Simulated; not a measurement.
# H_i (antibonding, by B) (0) in a 96-atom cell of B (R-3m)

Aim: the structure, spin and electronic states of H_i (antibonding, by B) in B (R-3m) with charge 0. The model is a cell of 96 host atoms with 1 H put in.

Program: an electronic-structure code. Level of theory: plane-wave PAW DFT, PBEsol; relaxation and single points of a defect supercell. Results are calculated unless marked as measured.

### Step 1. The starting structure

The cell holds 97 atoms: 96 B and 1 H. Its edges and angles: a = 10.057 Å, b = 10.057 Å, c = 10.057 Å, α = 58.0°, β = 58.0°, γ = 58.0°. It derives from B (space group R-3m). Nearest the centre at fractional (0.515, 0.515, 0.475): H97 at 0.00 Å, B80 at 1.47 Å, B74 at 1.59 Å, B58 at 1.60 Å, B35 at 1.60 Å, B52 at 1.60 Å, B29 at 1.60 Å, B61 at 1.79 Å.

Known beforehand: the electronic dielectric constant, (10.40, 10.40, 7.74), and the static one, (10.57, 10.57, 7.78), computed on the host (DFPT, PBEsol).

The cell's shortest repeat is 9.8 Å.

Spin is on, and the cell's moment is fixed at 1 μB.

### Step 2. Geometry, PBEsol

Random displacements of about 0.08 Å break the site symmetry at the start, so that the relaxation can reach a distorted minimum if there is one. Forces are taken at the zone centre alone. The electron count is odd, so at least one spin is unpaired; this run locks the moment at 1 μB.

Input file q0_M1.relax/input.yaml:

```yaml
crystal:
  lattice:
    - [2.43825082, 1.40772477, 4.16655833]
    - [-2.43825082, 1.40772477, 4.16655833]
    - [0.0, -2.81544954, 4.16655833]
  atoms:
    - { symbol: B, position: [0.01061443, 0.65382878, 0.01061443] }
    - { symbol: B, position: [0.01061443, 0.01061443, 0.65382878] }
    - { symbol: B, position: [0.65382878, 0.01061443, 0.01061443] }
    - { symbol: B, position: [0.34617122, 0.98938557, 0.98938557] }
    - { symbol: B, position: [0.98938557, 0.34617122, 0.98938557] }
    - { symbol: B, position: [0.98938557, 0.98938557, 0.34617122] }
    - { symbol: B, position: [0.22158663, 0.62980954, 0.22158663] }
    - { symbol: B, position: [0.22158663, 0.22158663, 0.62980954] }
    - { symbol: B, position: [0.62980954, 0.22158663, 0.22158663] }
    - { symbol: B, position: [0.37019046, 0.77841337, 0.77841337] }
    - { symbol: B, position: [0.77841337, 0.37019046, 0.77841337] }
    - { symbol: B, position: [0.77841337, 0.77841337, 0.37019046] }
  supercell: [2, 2, 2]
  defects:
    - { interstitial: { symbol: H, position: [0.514548, 0.514548, 0.475133] } }
basis:
  ecutwfc: 420
  xc_grid: 2
hamiltonian:
  xc: pbesol
kpoints:
  mp_grid: { grid: [1, 1, 1] }
magnetization:
  spin_polarized: true
  initial_magnetization: 1
  spin_locking: { lock_magnetization: hard }
scf:
  occupations: { method: fixed }
  max_iter: 60
output:
  forces: true
  charged_corrections: { epsilon: [10.4, 10.4, 7.74], static_epsilon: [10.57, 10.57, 7.78] }
relax:
  f_tol: 0.02
  max_steps: 80
  random_displacement: { amplitude: 0.08, seed: 9531 }
checkpoint:
  write: "../q0_M1.relax.run"
  compress: false
  write_wavefunctions: true
  write_every: 100000
```

Started as:

```console
dft run input.yaml --threads 2 --pin off --max-ram 3768MiB --backend cpu --events-out ev --progress --plain --runs-dir out
```

Numbers of over 12 decimals in the logs are rounded to 6 here.

What it wrote:

```text
[... repeated set-up lines and file paths are left out, and long positions are rounded to six places ...]
Engine: dft, aarch64-unknown-linux-gnu
Pseudopotentials: kind: paw
Pseudopotential: B, paw, valence charge 3, recommended cutoff 420 eV (normal), B.paw
Pseudopotential: H, paw, valence charge 1, recommended cutoff 420 eV (normal), H.paw
Functional definition: PBEsol
  exchange = pbesol_x
  correlation = pbesol_c
Crystal: 97 atoms, lattice volume = 686.459 Å³
Basis set: ecut = 420 eV, 13449 PW (Γ), exchange–correlation on 144×144×144 points (8 copies of the dense FFT grid, shifted against one another)
Bands: 242, of which v1, the nominal top of the filled ones, is band 145 counted from 1 (144 counted from 0)
Symmetry: 1 space group operations
k-points: 1
Non-local potential: B, projectors of the file, l = 0: 2, l = 1: 2, l = 2: 1
Non-local potential: H, projectors of the file, l = 0: 2, l = 1: 1
PAW form: soft (Blöchl's): semilocal exchange-correlation on the pseudo side does not see the compensation charge
PAW frozen core: B, regenerated for the run's functional, and the local potential with it (the file was generated under x = pbe(κ = 0.804, μ = 0.219515), c = pbe(β = 0.066725))
PAW one-centre angular grid: B, 110 points (default); XC on 64 Gauss nodes
PAW one-centre angular grid: H, 110 points (default); XC on 64 Gauss nodes
Initial density: superposition of atomic densities (chi_scale 0.1, normalization cell)
Starting moments: Σ|m| = 1 μB on 97 of 97 sites
Initial wavefunctions: pseudopotential atomic-orbital guess
Functional: x = pbesol(κ = 0.804, μ = 0.123457), c = pbesol(β = 0.046)
SCF iter   1: F=—  HF=-14695.186980 eV  |F-HF|=—  |Δ(HF+E_count)|=         —  Δρ=4.93e-2 (↑4.93e-2 ↓4.93e-2)  dr2=9.68e1  dr2_m=2.79e-2  M=1.000 μB ∫|m|=1.001 μB  β_m=0.30  ethr=3.10e-3  ⟨swp⟩=4.0  Hψ=1986  notcnv=0  defer=188
preconditioner: auto → Resta (q_TF=auto, 2.362 Å⁻¹)  ε∞=4.5  [insulator: Δε(μ)=0.268 eV  Ē_g=12.962 eV  n_scr=168 (ndim 8)  ℏωp=24.1 eV  f_vac=0.000  ε∞_Penn≈4.5]
spin=Collinear: Resta preconditioning applied to the charge; magnetization (m = ρ↑ − ρ↓) channel mixes plain (no charge-response kernel on spin).
SCF iter   2: F=—  HF=-14675.713784 eV  |F-HF|=—  |Δ(HF+E_count)|=    1.95e1  Δρ=3.47e-2 (↑3.47e-2 ↓3.46e-2)  dr2=4.63e1  dr2_m=1.21e-2  M=1.000 μB ∫|m|=1.010 μB  β_m=0.63  ethr=3.10e-3  ⟨swp⟩=2.0  Hψ=707  notcnv=0  defer=187
SCF iter   3: F=—  HF=-14657.750823 eV  |F-HF|=—  |Δ(HF+E_count)|=    1.80e1  Δρ=4.08e-3 (↑4.08e-3 ↓4.04e-3)  dr2=6.30e-1  dr2_m=5.20e-4  M=1.000 μB ∫|m|=1.079 μB  β_m=0.77  ethr=3.10e-3  ⟨swp⟩=3.0  Hψ=611  notcnv=0  defer=188
SCF iter   4: F=—  HF=-14657.622684 eV  |F-HF|=—  |Δ(HF+E_count)|=   1.28e-1  Δρ=1.13e-3 (↑1.13e-3 ↓1.13e-3)  dr2=7.67e-2  dr2_m=1.72e-5  M=1.000 μB ∫|m|=1.096 μB  β_m=0.83  ethr=2.18e-4  ⟨swp⟩=3.0  Hψ=791  notcnv=0  defer=191
SCF iter   5: F=—  HF=-14657.627824 eV  |F-HF|=—  |Δ(HF+E_count)|=   5.14e-3  Δρ=4.15e-4 (↑4.15e-4 ↓4.11e-4)  dr2=1.52e-2  dr2_m=5.74e-6  M=1.000 μB ∫|m|=1.100 μB  β_m=0.83  ethr=2.65e-5  ⟨swp⟩=2.0  Hψ=509  notcnv=0  defer=191
SCF iter   6: F=—  HF=-14657.629132 eV  |F-HF|=—  |Δ(HF+E_count)|=   1.31e-3  Δρ=1.35e-4 (↑1.35e-4 ↓1.34e-4)  dr2=7.32e-4  dr2_m=1.68e-7  M=1.000 μB ∫|m|=1.101 μB  β_m=0.92  ethr=5.25e-6  ⟨swp⟩=2.0  Hψ=470  notcnv=0  defer=191
SCF iter   7: F=—  HF=-14657.629959 eV  |F-HF|=—  |Δ(HF+E_count)|=   8.27e-4  Δρ=3.51e-5 (↑3.51e-5 ↓3.46e-5)  dr2=8.19e-5  dr2_m=3.82e-8  M=1.000 μB ∫|m|=1.101 μB  β_m=0.93  ethr=2.53e-7  ⟨swp⟩=2.0  Hψ=693  notcnv=0  defer=184
SCF iter   8: F=—  HF=-14657.629987 eV  |F-HF|=—  |Δ(HF+E_count)|=   2.80e-5  Δρ=1.20e-5 (↑1.20e-5 ↓1.15e-5)  dr2=1.22e-5  dr2_m=1.54e-8  M=1.000 μB ∫|m|=1.101 μB  β_m=0.91  ethr=3.46e-9  ⟨swp⟩=4.0  Hψ=1271  notcnv=0
SCF iter   9: F=-14657.629987 eV  HF=-14657.629988 eV  |F-HF|=1.01e-6  |Δ(HF+E_count)|=   9.94e-7  Δρ=3.98e-6 (↑3.98e-6 ↓3.94e-6)  dr2=1.41e-6  dr2_m=2.92e-10  M=1.000 μB ∫|m|=1.101 μB  ethr=3.46e-9  ⟨swp⟩=3.0  Hψ=992  notcnv=0
SCF 1 converged in 9 iterations: F = -14657.629987 eV  dr2 = 1.41e-6
  greatest PAW one-centre occupation: 0.571 electrons in one spin orbital (limit 2), on the B atom at site 25 (counted from 0), in its partial waves of l = 0
relax step   1: F+E_penalty+E_count = -14657.62998700 eV  Δ(F+E_penalty+E_count) = +0.000e0 eV  max|allowed force component| = 4.403e0 eV/Å  Δτ_max = 0.0000 Å  (9 SCF iters, dr2 threshold 1.00e-5 eV, accepted)
[... the SCF cycles and remarks between the steps are left out from here to the last step ...]
relax step   2: F+E_penalty+E_count = -14662.86086126 eV  Δ(F+E_penalty+E_count) = -5.231e0 eV  max|allowed force component| = 1.968e0 eV/Å  Δτ_max = 0.0658 Å  (6 SCF iters, dr2 threshold 1.00e-4 eV, accepted)
relax step   3: F+E_penalty+E_count = -14665.09973267 eV  Δ(F+E_penalty+E_count) = -2.239e0 eV  max|allowed force component| = 6.911e-1 eV/Å  Δτ_max = 0.2000 Å  (6 SCF iters, dr2 threshold 1.00e-4 eV, accepted)
relax step   4: F+E_penalty+E_count = -14665.09481659 eV  Δ(F+E_penalty+E_count) = +4.916e-3 eV  max|allowed force component| = 3.274e-1 eV/Å  Δτ_max = 0.2000 Å  (5 SCF iters, dr2 threshold 5.89e-5 eV, rejected (line search))
relax step   5: F+E_penalty+E_count = -14665.19258334 eV  Δ(F+E_penalty+E_count) = -9.285e-2 eV  max|allowed force component| = 1.228e-1 eV/Å  Δτ_max = 0.1000 Å  (7 SCF iters, accepted)
relax step   6: F+E_penalty+E_count = -14665.21431310 eV  Δ(F+E_penalty+E_count) = -2.173e-2 eV  max|allowed force component| = 2.454e-1 eV/Å  Δτ_max = 0.1000 Å  (7 SCF iters, dr2 threshold 9.43e-7 eV, accepted)
relax step   7: F+E_penalty+E_count = -14665.23159503 eV  Δ(F+E_penalty+E_count) = -1.728e-2 eV  max|allowed force component| = 3.130e-1 eV/Å  Δτ_max = 0.0544 Å  (6 SCF iters, dr2 threshold 3.76e-6 eV, accepted)
relax step   8: F+E_penalty+E_count = -14665.25583933 eV  Δ(F+E_penalty+E_count) = -2.424e-2 eV  max|allowed force component| = 3.551e-1 eV/Å  Δτ_max = 0.0650 Å  (4 SCF iters, dr2 threshold 9.80e-5 eV, accepted)
relax step   9: F+E_penalty+E_count = -14665.28508441 eV  Δ(F+E_penalty+E_count) = -2.925e-2 eV  max|allowed force component| = 3.550e-1 eV/Å  Δτ_max = 0.0620 Å  (5 SCF iters, dr2 threshold 1.00e-4 eV, accepted)
relax step  10: F+E_penalty+E_count = -14665.31333562 eV  Δ(F+E_penalty+E_count) = -2.825e-2 eV  max|allowed force component| = 3.175e-1 eV/Å  Δτ_max = 0.0548 Å  (4 SCF iters, dr2 threshold 1.00e-4 eV, accepted)
[...]
relax step  22: F+E_penalty+E_count = -14665.41275976 eV  Δ(F+E_penalty+E_count) = -3.086e-4 eV  max|allowed force component| = 3.079e-2 eV/Å  Δτ_max = 0.0026 Å  (6 SCF iters, dr2 threshold 4.21e-7 eV, accepted)
relax step  23: F+E_penalty+E_count = -14665.41303363 eV  Δ(F+E_penalty+E_count) = -2.739e-4 eV  max|allowed force component| = 2.435e-2 eV/Å  Δτ_max = 0.0024 Å  (6 SCF iters, accepted)
relax step  24: F+E_penalty+E_count = -14665.41336196 eV  Δ(F+E_penalty+E_count) = -3.283e-4 eV  max|allowed force component| = 2.171e-2 eV/Å  Δτ_max = 0.0038 Å  (6 SCF iters, accepted)
relax step  25: F+E_penalty+E_count = -14665.41382508 eV  Δ(F+E_penalty+E_count) = -4.631e-4 eV  max|allowed force component| = 1.848e-2 eV/Å  Δτ_max = 0.0060 Å  (6 SCF iters, accepted)
relax step  26: F+E_penalty+E_count = -14665.41414353 eV  Δ(F+E_penalty+E_count) = -3.184e-4 eV  max|allowed force component| = 2.367e-2 eV/Å  Δτ_max = 0.0090 Å  (7 SCF iters, accepted)
relax step  27: F+E_penalty+E_count = -14665.41427847 eV  Δ(F+E_penalty+E_count) = -1.349e-4 eV  max|allowed force component| = 1.474e-2 eV/Å  Δτ_max = 0.0015 Å  (5 SCF iters, dr2 threshold 4.06e-7 eV, accepted)
relax step  28: F+E_penalty+E_count = -14665.41427847 eV  Δ(F+E_penalty+E_count) = -2.827e-9 eV  max|allowed force component| = 1.474e-2 eV/Å  Δτ_max = 0.0000 Å  (3 SCF iters, accepted)
relax step  29: F+E_penalty+E_count = -14665.41433195 eV  Δ(F+E_penalty+E_count) = -5.348e-5 eV  max|allowed force component| = 1.074e-2 eV/Å  Δτ_max = 0.0016 Å  (6 SCF iters, accepted)
SCF iter   1: F=—  HF=-14665.414076 eV  |F-HF|=—  |Δ(HF+E_count)|=         —  Δρ=8.98e-5 (↑8.98e-5 ↓5.67e-5)  dr2=1.69e-4  dr2_m=5.67e-6  M=1.000 μB ∫|m|=1.096 μB  β_m=0.30  ethr=5.04e-7  ⟨swp⟩=4.0  Hψ=900  notcnv=0  defer=189
SCF iter   2: F=—  HF=-14665.414060 eV  |F-HF|=—  |Δ(HF+E_count)|=   1.62e-5  Δρ=6.34e-5 (↑6.34e-5 ↓3.79e-5)  dr2=6.92e-5  dr2_m=3.16e-6  M=1.000 μB ∫|m|=1.096 μB  β_m=0.59  ethr=5.84e-8  ⟨swp⟩=1.0  Hψ=500  notcnv=0  defer=182
SCF iter   3: F=—  HF=-14665.414376 eV  |F-HF|=—  |Δ(HF+E_count)|=   3.16e-4  Δρ=1.07e-5 (↑1.07e-5 ↓4.87e-6)  dr2=9.34e-7  dr2_m=1.73e-7  M=1.000 μB ∫|m|=1.096 μB  β_m=0.68  ethr=2.40e-8  ⟨swp⟩=2.0  Hψ=591  notcnv=0  defer=182
iter 4 did not close the SCF: its close was put off for a magnetic moment that had not settled (scf_convergence_deferred on its scf_iter line)
SCF iter   4: F=-14665.414376 eV  HF=-14665.414376 eV  |F-HF|=5.69e-10  |Δ(HF+E_count)|=   1.06e-7  Δρ=2.72e-6 (↑2.72e-6 ↓1.48e-6)  dr2=7.03e-8  dr2_m=1.64e-8  M=1.000 μB ∫|m|=1.096 μB  β_m=0.78  ethr=3.46e-11  ⟨swp⟩=4.0  Hψ=1333  notcnv=0
iter 5 did not close the SCF: its close was put off for a magnetic moment that had not settled (scf_convergence_deferred on its scf_iter line)
SCF iter   5: F=-14665.414376 eV  HF=-14665.414376 eV  |F-HF|=2.26e-10  |Δ(HF+E_count)|=   3.23e-8  Δρ=7.37e-7 (↑7.37e-7 ↓5.22e-7)  dr2=6.93e-9  dr2_m=1.33e-9  M=1.000 μB ∫|m|=1.096 μB  β_m=0.87  ethr=2.43e-11  ⟨swp⟩=1.0  Hψ=1075  notcnv=0
SCF iter   6: F=-14665.414376 eV  HF=-14665.414376 eV  |F-HF|=3.09e-10  |Δ(HF+E_count)|=   3.31e-9  Δρ=1.26e-7 (↑1.26e-7 ↓1.04e-7)  dr2=5.80e-10  dr2_m=2.76e-11  M=1.000 μB ∫|m|=1.096 μB  ethr=2.40e-12  ⟨swp⟩=1.0  Hψ=1083  notcnv=0
SCF 30 converged in 6 iterations: F = -14665.414376 eV  dr2 = 5.80e-10
relax step  30: F+E_penalty+E_count = -14665.41437579 eV  Δ(F+E_penalty+E_count) = -4.384e-5 eV  max|allowed force component| = 1.097e-2 eV/Å  Δτ_max = 0.0018 Å  (6 SCF iters, accepted)
NSCF: frozen V_eff on 1 k-points
the band table was solved once a step of the walk had ended and its energy, with any forces and stress, was formed, with the checks that follow a solve (2587 applications of the Hamiltonian). They found nothing against the state; [...]
SCF converged after 6 iterations
Stability checked in part: among states of this total moment the steps that led to this state did not find it unstable. No probe was made; neither looks for a lower state of another moment (fixed_total_moment; see scf.lower_state_search)
Magnetization: 1.0000 μB (145.0000 up, 144.0000 down)
Absolute magnetization: 1.1042 μB (∫|ρ↑−ρ↓|, with the PAW one-centre terms)
Spin contamination: 0.0004 ħ² per cell (⟨S²⟩ above its minimum at these occupations)
Per-site moments (μB) at R_I (Å): [(0.0032257, 0.689532), (0.00233931, 0.690525), (0.00232649, 0.690563), [... 94 left out ...]
Free energy (F): -14665.414376 eV
Harris-Foulkes:  -14665.414376 eV  (|F-HF|=3.09e-10)
Internal energy: -14665.414376 eV  (E = F + TS)
E sigma→0 (E₀):  -14665.414376 eV
Fermi energy:    10.450528 (↑ 10.450528, ↓ 9.251818) eV
--- Per-component energies (eV) ---
  E_band       = 772.850012
  E_kinetic    = 4833.421522
  E_local      = -2950.894439  (includes V_loc(G=0)·N_el)
  E_nonlocal   = 1090.567979
  E_hartree    = 889.995828
  E_xc         = -3117.689328
  E_vxc        = -3718.197466  (∫ρ·V_xc dr)
  E_paw        = -7248.087352  (= ΣΔE_a)
  E_vpaw       = -262.037736  (= ΣTr[D̂ρ^β])
  E_aug_tail   = -0.001517  (compensation charges beyond the density's cutoff)
  E_ewald      = -8164.139319
  E_core_change = 1.412250  (= ΣΔE_core)
  E_smearing   = -0.000000  (= −TS)
  E_closure    = -0.000000  (closes the sum)
  Σ components = -14665.414376   (vs F -14665.414376, Δ=0.00e0)
--- Forces (eV/Å), atoms counted from 1 ---
  atom   1  B     -0.00243178     0.00117423     0.00200604
  atom   2  B     -0.00095261    -0.00390238     0.00229015
  [... 15 atoms left out ...]
  atom  18  B     -0.00124691    -0.00189334    -0.00538371
  [... 10 atoms left out ...]
  atom  29  B     -0.00585059    -0.00205702    -0.00519972
  [... 5 atoms left out ...]
  atom  35  B      0.00338196     0.00077575     0.00258848
  [... 3 atoms left out ...]
  atom  39  B      0.00197264    -0.00066401     0.00427986
  [... 12 atoms left out ...]
  atom  52  B      0.00482415     0.00038857    -0.01096707
  [... 5 atoms left out ...]
  atom  58  B     -0.00048889    -0.00143209     0.00061668
  [... 2 atoms left out ...]
  atom  61  B     -0.00236813     0.00098846     0.00380753
  [... 12 atoms left out ...]
  atom  74  B      0.00140537    -0.00217859     0.00225879
  [... 5 atoms left out ...]
  atom  80  B     -0.00327905    -0.00170917     0.00250386
  [... 16 atoms left out ...]
  atom  97  H      0.00175878     0.00332707     0.00866543
  max |Σ_I F_I| component: 6.26e-6 eV/Å
--- Band table (eV) ---
  k-point 0 ↑: bands = ["-8.1849", "-6.9286", "-6.4524", "-6.2052", [... 234 left out ...] "18.6997", "18.8207", "18.8444", "18.8511"]
  k-point 0 ↓: bands = ["-8.1707", "-6.9175", "-6.4394", "-6.1938", [... 234 left out ...] "18.7162", "18.8399", "18.8648", "18.8662"]
--- Relaxed structure (30 steps of the walk, 29 accepted, 0 SCFs on fresh bases) ---
  F+E_penalty+E_count = -14665.41437579 eV   max|allowed force component| = 1.097e-2 eV/Å
  atoms:
    - { symbol: B, position: [0.006203, 0.326019, 0.005163] }
    - { symbol: B, position: [0.005407, 0.006624, 0.325587] }
    [... 15 atoms left out ...]
    - { symbol: B, position: [0.491446, 0.485435, 0.683622] }
    [... 10 atoms left out ...]
    - { symbol: B, position: [0.487302, 0.686530, 0.485876] }
    [... 5 atoms left out ...]
    - { symbol: B, position: [0.387142, 0.688359, 0.386209] }
    [... 3 atoms left out ...]
    - { symbol: B, position: [0.326035, 0.507093, 0.504112] }
    [... 12 atoms left out ...]
    - { symbol: B, position: [0.684506, 0.485711, 0.490327] }
    [... 5 atoms left out ...]
    - { symbol: B, position: [0.689697, 0.387776, 0.384288] }
    [... 2 atoms left out ...]
    - { symbol: B, position: [0.506789, 0.325427, 0.505819] }
    [... 12 atoms left out ...]
    - { symbol: B, position: [0.505144, 0.507161, 0.324968] }
    [... 5 atoms left out ...]
    - { symbol: B, position: [0.615078, 0.611895, 0.304308] }
    [... 16 atoms left out ...]
    - { symbol: H, position: [0.524324, 0.527905, 0.523635] }
```

It took 7.7 min on 2 threads of Arm Neoverse V1, shared host; peak memory 1.3 GiB; 15 min of CPU time.

The steps of the relaxation (22 of 30):

```csv
step,energy less that of the first step (eV),largest force component (eV/Å)
1,0.0000,4.4029
2,-5.2309,1.9684
4,-7.4648,0.3274
5,-7.5626,0.1228
7,-7.6016,0.3130
8,-7.6259,0.3551
9,-7.6551,0.3550
11,-7.7409,0.2260
12,-7.7452,0.3393
13,-7.7549,0.0817
15,-7.7674,0.1054
16,-7.7725,0.0542
18,-7.7777,0.0597
19,-7.7798,0.0680
20,-7.7813,0.0605
22,-7.7828,0.0308
23,-7.7830,0.0243
24,-7.7834,0.0217
26,-7.7842,0.0237
27,-7.7843,0.0147
29,-7.7843,0.0107
30,-7.7844,0.0110
```

Relaxation step 4 was tried and not accepted.

The atoms that moved most (Å, from the sites as typed, ahead of the random displacement, the mean shift of all atoms taken out):

```csv
atom,dx,dy,dz,length
H97,-0.019,-0.211,0.596,0.632
B29,-0.103,0.064,-0.024,0.123
B52,0.098,0.028,-0.017,0.104
B18,0.028,-0.098,-0.018,0.103
B80,0.014,0.072,-0.045,0.086
B45,-0.054,-0.045,-0.044,0.083
B67,0.048,-0.025,-0.045,0.070
B58,0.028,0.034,-0.016,0.047
```

The largest force component ends at 0.0110 eV/Å, within the tolerance of 0.02 eV/Å. The energy fell by 7.78 eV, counted from the randomly displaced start.

Neighbours of H97 at the end:

```csv
atom,distance (Å)
B29,1.306
B18,1.318
B52,1.320
B45,1.764
B80,1.767
B67,1.781
B35,1.928
B24,1.961
B58,1.964
```

Among the atoms that came to bonding distance: B18–H97 1.32 Å (from 1.80).

(Continued in part 2 of 2.)

[Logs are printed without paths, hosts, clocks, repeated set-up lines and the standing remarks that a program may print on its own settings, such as how far it seeks lower states.]

[Hosts, paths, dates, database ids (printed as entryN), source tags and the programs' standing remarks are cut or masked in the printed files.]

[A defect's name tells the site on which it was built; relaxed atoms can leave that site.]

[For some hosts the program warned that the k-mesh of the response run may be too coarse for force constants and the static dielectric constant; such warnings are not shown here.]
